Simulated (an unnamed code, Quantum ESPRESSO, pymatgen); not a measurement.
# SiO2 (Stishovite): a ladder of relaxations against experiment

A determination of SiO2 (Stishovite) (doi:10.1007/BF00308155, 1986; from the Crystallography Open Database) has the symmetry P4_2/mnm by its coordinates and, in the standard setting, a = 4.1811 Å, c = 2.6665 Å, at 300.15 K. Of 5 other database entries left by a screen for date, conditions and known doubts (one for each paper, copies merged, outliers from papers on other subjects dropped), 5 agree within 0.3 % on the edges; their volumes differ by -0.2 to 0.0 %. The database also has entries of this formula in P3_221, C2/c and P4_12_12, which weren't examined. The calculations give a static lattice, without the thermal and zero-point expansion that the measured cell holds, so a cell somewhat smaller than measured can be the better one. How near does each level of theory come, and at what cost?

Main program and level: unnamed code; plane-wave DFT, scalar-relativistic, without spin-orbit coupling; levels PBE, LDA, PBEsol, RPBE, PBE-D3(BJ) and PBE-D4, program as each step says.

### 1. The starting structure

The structure is tetragonal, space group P4_2/mnm (No. 136). Conventional cell: a = 4.181 Å, b = 4.181 Å, c = 2.667 Å, α = 90.00°, β = 90.00°, γ = 90.00°. Nearest to Si lie 6 O at 1.76 to 1.81 Å. Nearest to O lie 3 Si at 1.76 to 1.81 Å. Farther neighbours and most contacts between anions are not listed.

### 2. PBE, the base run

The work starts with PBE at the base settings of this series. The cutoff is 420 eV.

Input file input.yaml:

```yaml
crystal:
  lattice:
    - [4.1811, 0.0, 0.0]
    - [0.0, 4.1811, 0.0]
    - [0.0, 0.0, 2.6665]
  atoms:
    - { symbol: Si, position: [0.0, 0.0, 0.0] }
    - { symbol: Si, position: [0.5, 0.5, 0.5] }
    - { symbol: O, position: [0.3058, 0.3058, 0.0] }
    - { symbol: O, position: [0.1942, 0.8058, 0.5] }
    - { symbol: O, position: [0.6942, 0.6942, 0.0] }
    - { symbol: O, position: [0.8058, 0.1942, 0.5] }
kpoints:
  mp_grid: { grid: [7, 7, 10] }
scf:
  occupations: { method: fermi_dirac, width: 0.05 }
hamiltonian:
  xc: pbe
  pseudopotentials: { kind: paw, paw: { folder: soft_1 } }
relax:
  f_tol: 0.01
  max_steps: 60
  cell: { stress_tol: 0.02 }
output:
  forces: true
  stress: true
  write_density: true
  write_potential: true
  elf: true
  volumetric_format: npy
```

Started as:

```console
$ dft run input.yaml --threads 4 --pin off --max-ram 10240MiB --backend cpu --events-out ev --progress --plain --runs-dir out
```

Numbers of over 12 decimals in the logs are rounded to 6 here.

What it wrote:

```text
Engine: dft, aarch64-unknown-linux-gnu
Pseudopotentials: kind: paw
Pseudopotential: Si, paw, valence charge 4, recommended cutoff 420 eV (normal), soft_1/Si.paw
Pseudopotential: O, paw, valence charge 6, recommended cutoff 420 eV (normal), soft_1/O.paw
Functional definition: PBE
  parameter kappa = 0.804
  parameter beta = 0.066725
  exchange = pbe_x(kappa = kappa, mu = beta*pi^2/3)
  correlation = pbe_c(beta = beta)
Crystal: 6 atoms, lattice volume = 46.615 Å³
Basis set: ecut = 420 eV, 913 PW (Γ), exchange–correlation on 60×60×36 points (8 copies of the dense FFT grid, shifted against one another)
Bands: 22, of which v1, the nominal top of the filled ones, is band 16 counted from 1 (15 counted from 0)
Symmetry: 16 space group operations
Space group: P42/mnm (ITA 136), of the structure as read, at distance tolerance 3.6e-5 Å
k-points: 60 of 490
Non-local potential: Si, projectors of the file, l = 0: 2, l = 1: 2, l = 2: 1
Non-local potential: O, projectors of the file, l = 0: 2, l = 1: 2, l = 2: 1
PAW form: soft (Blöchl's): semilocal exchange-correlation on the pseudo side does not see the compensation charge
PAW one-centre angular grid: Si, 110 points (default); XC on 64 Gauss nodes
PAW one-centre angular grid: O, 110 points (default); XC on 64 Gauss nodes
Initial density: superposition of atomic densities (chi_scale 0.1, normalization cell, long waves kept (reshape's long-wave potential 0.00 eV rms))
Initial wavefunctions: pseudopotential atomic-orbital guess
Functional: x = pbe(κ = 0.804, μ = 0.219515), c = pbe(β = 0.066725)
SCF iter   1: F=—  HF=-3549.221529 eV  |F-HF|=—  |Δ(HF+E_count)|=         —  Δρ=1.49e-1  dr2=8.32e0  ethr=3.10e-3  ⟨swp⟩=6.0  Hψ=7219  notcnv=0
preconditioner: auto → none  [insulator: Δε(μ)=6.718 eV  Ē_g=19.665 eV  σ=0.050 eV  W_gap=1.00  n_scr=10 (ndim 8)  ℏωp=30.8 eV  f_vac=0.000  D(μ)=0.00/eV (n_scr^D=0)  ε∞_Penn≈3.4]
SCF iter   2: F=—  HF=-3547.106945 eV  |F-HF|=—  |Δ(HF+E_count)|=    2.11e0  Δρ=6.56e-2  dr2=7.33e-1  ethr=3.10e-3  ⟨swp⟩=3.5  Hψ=3545  notcnv=0  defer=101
SCF iter   3: F=—  HF=-3546.962529 eV  |F-HF|=—  |Δ(HF+E_count)|=   1.44e-1  Δρ=2.37e-2  dr2=9.37e-2  ethr=2.29e-3  ⟨swp⟩=2.6  Hψ=2644  notcnv=0  defer=101
SCF iter   4: F=—  HF=-3546.993756 eV  |F-HF|=—  |Δ(HF+E_count)|=   3.12e-2  Δρ=1.78e-3  dr2=5.94e-4  ethr=2.93e-4  ⟨swp⟩=2.1  Hψ=1624  notcnv=0  defer=101
SCF iter   5: F=—  HF=-3546.994295 eV  |F-HF|=—  |Δ(HF+E_count)|=   5.39e-4  Δρ=2.41e-4  dr2=7.43e-6  ethr=1.86e-6  ⟨swp⟩=2.2  Hψ=2106  notcnv=0  defer=101
SCF iter   6: F=—  HF=-3546.994150 eV  |F-HF|=—  |Δ(HF+E_count)|=   1.45e-4  Δρ=2.50e-5  dr2=2.99e-7  ethr=2.32e-8  ⟨swp⟩=2.0  Hψ=2183  notcnv=0  defer=101
SCF iter   7: F=-3546.994150 eV  HF=-3546.994150 eV  |F-HF|=1.91e-9  |Δ(HF+E_count)|=   2.72e-8  Δρ=3.81e-6  dr2=4.21e-9  ethr=3.13e-10  ⟨swp⟩=8.4  Hψ=8056  notcnv=0
SCF 1 converged in 7 iterations: F = -3546.994150 eV  dr2 = 4.21e-9
  greatest PAW one-centre occupation: 0.859 electrons in one spin orbital (limit 2), on the O atom at site 5 (counted from 0), in its partial waves of l = 0
relax step   1: F+E_penalty+E_count = -3546.99415020 eV  Δ(F+E_penalty+E_count) = +0.000e0 eV  max|allowed force component| = 3.027e-2 eV/Å  Δτ_max = 0.0000 Å  P = +10.299 GPa  Ω = 46.615 Å³  (7 SCF iters, dr2 threshold 1.00e-7 eV, accepted)
[... from here on, the SCF cycles and remarks between the steps are left out ...]
relax step   2: F+E_penalty+E_count = -3547.02411981 eV  Δ(F+E_penalty+E_count) = -2.997e-2 eV  max|allowed force component| = 8.770e-3 eV/Å  Δτ_max = 0.0013 Å  P = +5.689 GPa  Ω = 47.267 Å³  energy of the carried Pulay correction = -2.273e-3 eV  (5 SCF iters, dr2 threshold 6.00e-7 eV, accepted)
relax step   3: F+E_penalty+E_count = -3547.03711690 eV  Δ(F+E_penalty+E_count) = -1.300e-2 eV  max|allowed force component| = 2.717e-2 eV/Å  Δτ_max = 0.0032 Å  P = +0.206 GPa  Ω = 48.129 Å³  energy of the carried Pulay correction = -5.230e-3 eV  (5 SCF iters, dr2 threshold 6.00e-7 eV, accepted)
relax step   4: F+E_penalty+E_count = -3547.03712793 eV  Δ(F+E_penalty+E_count) = -1.103e-5 eV  max|allowed force component| = 1.944e-2 eV/Å  Δτ_max = 0.0027 Å  P = +0.074 GPa  Ω = 48.198 Å³  energy of the carried Pulay correction = -5.464e-3 eV  (4 SCF iters, dr2 threshold 3.63e-7 eV, accepted)
relax step   5: F+E_penalty+E_count = -3547.03715609 eV  Δ(F+E_penalty+E_count) = -2.816e-5 eV  max|allowed force component| = 3.739e-3 eV/Å  Δτ_max = 0.0004 Å  P = +0.035 GPa  Ω = 48.208 Å³  energy of the carried Pulay correction = -5.498e-3 eV  (3 SCF iters, dr2 threshold 1.21e-7 eV, accepted)
relax step   6: F+E_penalty+E_count = -3547.03717647 eV  Δ(F+E_penalty+E_count) = -2.038e-5 eV  max|allowed force component| = 1.865e-4 eV/Å  Δτ_max = 0.0003 Å  P = +0.004 GPa  Ω = 48.205 Å³  energy of the carried Pulay correction = -5.488e-3 eV  (3 SCF iters, dr2 threshold 5.22e-8 eV, accepted)
relax step   7: F+E_penalty+E_count = -3547.04408111 eV  Δ(F+E_penalty+E_count) = -6.905e-3 eV  max|allowed force component| = 2.621e-4 eV/Å  Δτ_max = 0.0000 Å  P = +0.290 GPa  Ω = 48.205 Å³  stress off target by 3.32e-1 GPa  SCF on the basis re-selected at this cell (its energy is not comparable with the rows above)  (6 SCF iters)
relax step   8: F+E_penalty+E_count = -3547.04394386 eV  Δ(F+E_penalty+E_count) = +1.372e-4 eV  max|allowed force component| = 1.233e-4 eV/Å  Δτ_max = 0.0004 Å  P = +0.009 GPa  Ω = 48.260 Å³  energy of the carried Pulay correction = -1.958e-4 eV  (4 SCF iters, dr2 threshold 2.76e-7 eV, accepted)
relax step   9: F+E_penalty+E_count = -3547.04411037 eV  Δ(F+E_penalty+E_count) = -1.665e-4 eV  max|allowed force component| = 8.504e-5 eV/Å  Δτ_max = 0.0000 Å  P = +0.013 GPa  Ω = 48.260 Å³  stress off target by 1.55e-2 GPa  SCF on the basis re-selected at this cell (its energy is not comparable with the rows above)  (6 SCF iters)
basis re-selected at this cell: Δ(F+E_penalty+E_count) = -1.665e-4 eV, ΔP = +0.003 GPa vs the last step (what re-selecting the basis moved, of the pressure what is left beyond the Pulay correction that the steps carried, after the strain that the cell walked since its last selection, with what the two solves' SCF thresholds leave and, on support functions, any second-order correction that the steps lacked; it is no m [...]
SCF converged after 6 iterations
Free energy (F): -3547.044110 eV
Harris-Foulkes:  -3547.044110 eV  (|F-HF|=1.82e-12)
Internal energy: -3547.044110 eV  (E = F + TS)
E sigma→0 (E₀):  -3547.044110 eV
Fermi energy:    12.495735 eV
--- Per-component energies (eV) ---
  E_band       = 51.749210
  E_kinetic    = 783.480479
  E_local      = -1229.505288  (includes V_loc(G=0)·N_el)
  E_nonlocal   = 249.022462
  E_hartree    = 449.415746
  E_xc         = -404.325008
  E_vxc        = -468.613790  (∫ρ·V_xc dr)
  E_paw        = -1677.691805  (= ΣΔE_a)
  E_vpaw       = -181.469377  (= ΣTr[D̂ρ^β])
  E_aug_tail   = 0.003232  (compensation charges beyond the density's cutoff)
  E_ewald      = -1717.443929
  E_smearing   = -0.000000  (= −TS)
  E_closure    = -0.000000  (closes the sum)
  Σ components = -3547.044110   (vs F -3547.044110, Δ=0.00e0)
--- Forces (eV/Å), atoms counted from 1 ---
  atom   1  Si    -0.00000000    -0.00000000     0.00000000
  atom   2  Si     0.00000000     0.00000000     0.00000000
  atom   3  O      0.00008504     0.00008504     0.00000000
  atom   4  O     -0.00008504     0.00008504     0.00000000
  atom   5  O     -0.00008504    -0.00008504     0.00000000
  atom   6  O      0.00008504    -0.00008504     0.00000000
  max |Σ_I F_I| component: 8.67e-19 eV/Å
--- Stress (GPa, compression-positive) ---
        0.015502       0.000000       0.000000
        0.000000       0.015502       0.000000
        0.000000       0.000000       0.006642
  P = ⅓ Tr σ = 0.0125 GPa (0.125 kbar)
--- Band table (eV; the first three rows and the last of 60) ---
  k-point 0: bands = [... 12 lower, 7.4635, 9.1080, 9.1080, 9.9596, 15.0115, 16.6023, 18.2808, 18.2808, ... 2 higher]
  k-point 1: bands = [... 12 lower, 6.9630, 9.0189, 9.0189, 9.8503, 15.5192, 17.2932, 18.8512, 18.8512, ... 2 higher]
  k-point 2: bands = [... 12 lower, 6.0162, 8.7325, 8.7325, 9.5055, 16.5276, 18.8260, 19.9521, 20.1982, ... 2 higher]
  k-point 59: bands = [... 12 lower, 8.1047, 8.1460, 8.4187, 8.5288, 16.8789, 16.9020, 20.6425, 20.7494, ... 2 higher]
--- Relaxed structure (7 steps of the walk, 7 accepted, 2 SCFs on fresh bases) ---
  F+E_penalty+E_count = -3547.04411037 eV   max|allowed force component| = 8.504e-5 eV/Å   (the final SCF, on the basis selected at the relaxed cell)
  cell:  # Å, volume = 48.2603 Å³
    - [4.235684, 0, 0.0]
    - [0, 4.235684, 0.0]
    - [0.0, 0.0, 2.689939]
  atoms:
    - { symbol: Si, position: [0, 0, 0.0] }
    - { symbol: Si, position: [0.5, 0.5, 0.5] }
    - { symbol: O, position: [0.306979, 0.306979, 0.0] }
    - { symbol: O, position: [0.193021, 0.806979, 0.5] }
    - { symbol: O, position: [0.693021, 0.693021, 0.0] }
    - { symbol: O, position: [0.806979, 0.193021, 0.5] }
```

Wall time 6.4 s (4 threads of Arm Neoverse V2, shared host); peak memory 0.36 GiB; 23 s of CPU time.

Step by step:

```tsv
step	energy less that of the first step (eV)	largest force component (eV/Å)	pressure (GPa)	volume (Å³)
1	0.0000	0.0303	10.30	46.61
2	-0.0300	0.0088	5.69	47.27
3	-0.0430	0.0272	0.21	48.13
4	-0.0430	0.0194	0.07	48.20
5	-0.0430	0.0037	0.03	48.21
6	-0.0430	0.0002	0.00	48.21
7*	-0.0499	0.0003	0.29	48.21
8	-0.0498	0.0001	0.01	48.26
9*	-0.0500	0.0001	0.01	48.26
```

Relaxation steps marked * repeat the geometry before them on a plane-wave basis chosen anew for their cell, so energy and pressure can jump there.

Forces are held to the 16 operations that the run works with; a distortion that breaks them can't arise in this run.

```tsv
conventional cell, symmetrised	before	after	change
a (Å)	4.181	4.236	+1.3 %
b (Å)	4.181	4.236	+1.3 %
c (Å)	2.667	2.690	+0.9 %
volume (Å³/atom)	7.77	8.04	+3.5 %
```

The relaxed structure:

```cif
data_structure
_symmetry_space_group_name_H-M 'P 1'
_symmetry_Int_Tables_number 1
_cell_length_a 4.2357
_cell_length_b 4.2357
_cell_length_c 2.6899
_cell_angle_alpha 90.000
_cell_angle_beta 90.000
_cell_angle_gamma 90.000
_cell_volume 48.26
loop_
_atom_site_label
_atom_site_type_symbol
_atom_site_fract_x
_atom_site_fract_y
_atom_site_fract_z
_atom_site_occupancy
Si1 Si 0.00000 0.00000 0.00000 1
Si2 Si 0.50000 0.50000 0.50000 1
O3 O 0.30698 0.30698 0.00000 1
O4 O 0.19302 0.80698 0.50000 1
O5 O 0.69302 0.69302 0.00000 1
O6 O 0.80698 0.19302 0.50000 1
```

Conventional cell: a = 4.2357 Å (+1.31 %), c = 2.6899 Å (+0.88 %); volume 8.043 Å³ an atom.

PBE: volume error +3.5 %.

ELF in the ab plane at fractional z = 0.000, with atoms of Si and O within 0.2 Å of it. It is the smooth field of the valence electrons, not physical close to the nuclei.

Ten even steps from '_' (0.02) to '@' (0.85), each cell a mean:
```
::......______..--==++++--::
........______==%%@@@@@@##--
......______::%%@@@@@@@@@@++
..__________--%%@@++++@@@@++
____________::##%%++++@@@@==
______........==##%%@@@@%%--
____==****==::::==##%%%%==..
__==%%@@@@%%**::..::--::____
..**@@@@**##%%==..__________
::**@@##--**@@**..__________
::**@@@@##@@@@**..______....
::**@@@@@@@@%%==______......
..--********==________......
--..::::::..________......::
```
Columns run along a (4.2 Å), rows up along b (4.2 Å). Atoms in or near the plane, at fractional coordinates: Si at (0.00, 0.00), O at (0.31, 0.31), O at (0.69, 0.69).

Valence density in the ab plane at fractional z = 0.000, with atoms of Si and O within 0.2 Å of it. It is the smooth field of the valence electrons, not physical close to the nuclei.

Ten even steps from '_' (0.1 e/Å³) to '@' (8.1 e/Å³), each cell a mean:
```
____________________________
__________________....______
________________::====::____
______________..--%%%%==..__
______________..--%%%%==..__
________________..----::____
__________________....______
______..::::..______________
____..==##++::______________
____::**@@##::______________
____..==**==..______________
______..::..________________
____________________________
____________________________
```
Columns run along a (4.2 Å), rows up along b (4.2 Å). Atoms in or near the plane, at fractional coordinates: Si at (0.00, 0.00), O at (0.31, 0.31), O at (0.69, 0.69).

### 3. LDA

LDA binds too strongly as a rule, so it should give a small cell.

Changes to input.yaml since step 2:

```diff
@@ -17,4 +17,4 @@
 hamiltonian:
-  xc: pbe
-  pseudopotentials: { kind: paw, paw: { folder: soft_1 } }
+  xc: lda
+  pseudopotentials: { kind: paw, paw: { folder: soft_1 }, xc_functional: pbe }
 relax:
@@ -26,5 +26 @@
   stress: true
-  write_density: true
-  write_potential: true
-  elf: true
-  volumetric_format: npy
```

What it wrote:

```text
[...]
Crystal: 6 atoms, lattice volume = 46.615 Å³
Basis set: ecut = 420 eV, 913 PW (Γ)
Bands: 22, of which v1, the nominal top of the filled ones, is band 16 counted from 1 (15 counted from 0)
Symmetry: 16 space group operations
[...]
k-points: 60 of 490
[...]
cell:  # Å, volume = 45.9447 Å³
    - [4.154953, 0, 0.0]
    - [0, 4.154953, 0.0]
    - [0.0, 0.0, 2.661356]
  atoms:
    - { symbol: Si, position: [0, 0, 0.0] }
    - { symbol: Si, position: [0.500000, 0.500000, 0.5] }
    - { symbol: O, position: [0.305571, 0.305571, 0.0] }
    - { symbol: O, position: [0.194429, 0.805571, 0.5] }
    - { symbol: O, position: [0.694429, 0.694429, 0.0] }
    - { symbol: O, position: [0.805571, 0.194429, 0.5] }
[key lines of the parts left out:]
SCF converged after 5 iterations
Free energy (F): -3445.450965 eV
Fermi energy:    13.387266 eV
P = ⅓ Tr σ = -0.0038 GPa (-0.038 kbar)
```

Elapsed: 4.9 s, on 4 threads; peak memory 0.34 GiB; 18 s of CPU time.

The PAW files were generated with PBE; the program regenerates their frozen core and local potential for this functional.

Conventional cell: a = 4.1550 Å (-0.63 %), c = 2.6614 Å (-0.19 %); volume 7.657 Å³ an atom.

LDA: volume error -1.4 %, against +3.5 % for PBE; the edges move by 1.91 % at most.

### 4. PBEsol

PBEsol weakens the gradient correction of PBE to suit densely packed solids, so it should fall between LDA and PBE.

Changes to input.yaml since step 3:

```diff
@@ -17,3 +17,3 @@
 hamiltonian:
-  xc: lda
+  xc: pbesol
   pseudopotentials: { kind: paw, paw: { folder: soft_1 }, xc_functional: pbe }
```

What it wrote:

```text
[...]
Crystal: 6 atoms, lattice volume = 46.615 Å³
Basis set: ecut = 420 eV, 913 PW (Γ), exchange–correlation on 60×60×36 points (8 copies of the dense FFT grid, shifted against one another)
Bands: 22, of which v1, the nominal top of the filled ones, is band 16 counted from 1 (15 counted from 0)
Symmetry: 16 space group operations
[...]
k-points: 60 of 490
[...]
cell:  # Å, volume = 47.1208 Å³
    - [4.194565, 0, 0.0]
    - [0, 4.194565, 0.0]
    - [0.0, 0.0, 2.678175]
  atoms:
    - { symbol: Si, position: [0, 0, 0.0] }
    - { symbol: Si, position: [0.5, 0.5, 0.5] }
    - { symbol: O, position: [0.306062, 0.306062, 0.0] }
    - { symbol: O, position: [0.193938, 0.806062, 0.5] }
    - { symbol: O, position: [0.693938, 0.693938, 0.0] }
    - { symbol: O, position: [0.806062, 0.193938, 0.5] }
[key lines of the parts left out:]
SCF converged after 5 iterations
Free energy (F): -3492.844634 eV
Fermi energy:    12.965277 eV
P = ⅓ Tr σ = 0.0042 GPa (0.042 kbar)
```

Elapsed: 4.4 s, on 4 threads; peak memory 0.35 GiB; 16 s of CPU time.

Conventional cell: a = 4.1946 Å (+0.32 %), c = 2.6782 Å (+0.44 %); volume 7.853 Å³ an atom.

PBEsol: volume error +1.1 %, against +3.5 % for PBE; the edges move by 0.97 % at most.

### 5. RPBE

RPBE strengthens the exchange enhancement, which loosens bonds further than PBE does.

Changes to input.yaml since step 4:

```diff
@@ -17,4 +17,4 @@
 hamiltonian:
-  xc: pbesol
-  pseudopotentials: { kind: paw, paw: { folder: soft_1 }, xc_functional: pbe }
+  xc: rpbe
+  pseudopotentials: { kind: paw, paw: { folder: soft_1 } }
 relax:
```

What it wrote:

```text
[...]
Crystal: 6 atoms, lattice volume = 46.615 Å³
Basis set: ecut = 420 eV, 913 PW (Γ), exchange–correlation on 60×60×36 points (8 copies of the dense FFT grid, shifted against one another)
Bands: 22, of which v1, the nominal top of the filled ones, is band 16 counted from 1 (15 counted from 0)
Symmetry: 16 space group operations
[...]
k-points: 60 of 490
[...]
cell:  # Å, volume = 49.2895 Å³
    - [4.273411, 0, 0.0]
    - [0, 4.273411, 0.0]
    - [0.0, 0.0, 2.699013]
  atoms:
    - { symbol: Si, position: [0, 0, 0.0] }
    - { symbol: Si, position: [0.5, 0.5, 0.5] }
    - { symbol: O, position: [0.307779, 0.307779, 0.0] }
    - { symbol: O, position: [0.192221, 0.807779, 0.5] }
    - { symbol: O, position: [0.692221, 0.692221, 0.0] }
    - { symbol: O, position: [0.807779, 0.192221, 0.5] }
[key lines of the parts left out:]
SCF converged after 5 iterations
Free energy (F): -3559.738116 eV
Fermi energy:    12.160522 eV
P = ⅓ Tr σ = 0.0049 GPa (0.049 kbar)
```

Run time: 6.3 s. Hardware: 4 threads; peak memory 0.36 GiB; 23 s of CPU time.

Conventional cell: a = 4.2734 Å (+2.21 %), c = 2.6990 Å (+1.22 %); volume 8.215 Å³ an atom.

RPBE: volume error +5.7 %, against +3.5 % for PBE; the edges move by 0.89 % at most.

### 6. PBE, fixed cell

Holding the measured cell shows how hard the functional pushes on it, and relaxing the atoms shows whether the given positions are at rest.

Changes to input.yaml since step 5:

```diff
@@ -17,3 +17,3 @@
 hamiltonian:
-  xc: rpbe
+  xc: pbe
   pseudopotentials: { kind: paw, paw: { folder: soft_1 } }
@@ -22,3 +22,2 @@
   max_steps: 60
-  cell: { stress_tol: 0.02 }
 output:
```

What it wrote:

```text
[...]
--- Relaxed structure (3 steps of the walk, 3 accepted, 0 SCFs on fresh bases) ---
  F+E_penalty+E_count = -3546.99426071 eV   max|allowed force component| = 7.867e-4 eV/Å
  atoms:
    - { symbol: Si, position: [0, 0, 0.0] }
    - { symbol: Si, position: [0.5, 0.5, 0.500000] }
    - { symbol: O, position: [0.305576, 0.305576, 0.0] }
    - { symbol: O, position: [0.194424, 0.805576, 0.500000] }
    - { symbol: O, position: [0.694424, 0.694424, 0.0] }
    - { symbol: O, position: [0.805576, 0.194424, 0.500000] }
[key lines of the parts left out:]
SCF converged after 3 iterations
Free energy (F): -3546.994261 eV
Fermi energy:    13.339327 eV
P = ⅓ Tr σ = 10.1767 GPa (101.767 kbar)
```

The job ended after 1.6 s (4 threads; peak memory 0.34 GiB; 5.6 s of CPU time).

Fixed cell: the pressure is +10.2 GPa, so this level wants a larger cell.

[end of part 1 of 2]

[Logs are printed without paths, hosts, clocks, repeated set-up lines and the standing remarks that a program may print on its own settings, such as how far it seeks lower states.]

[Hosts, paths, dates, database ids (printed as entryN), source tags and the programs' standing remarks are cut or masked in the printed files.]

[Quantum ESPRESSO's closing line is left out.]

[This study's Quantum ESPRESSO runs used version 7.5.]
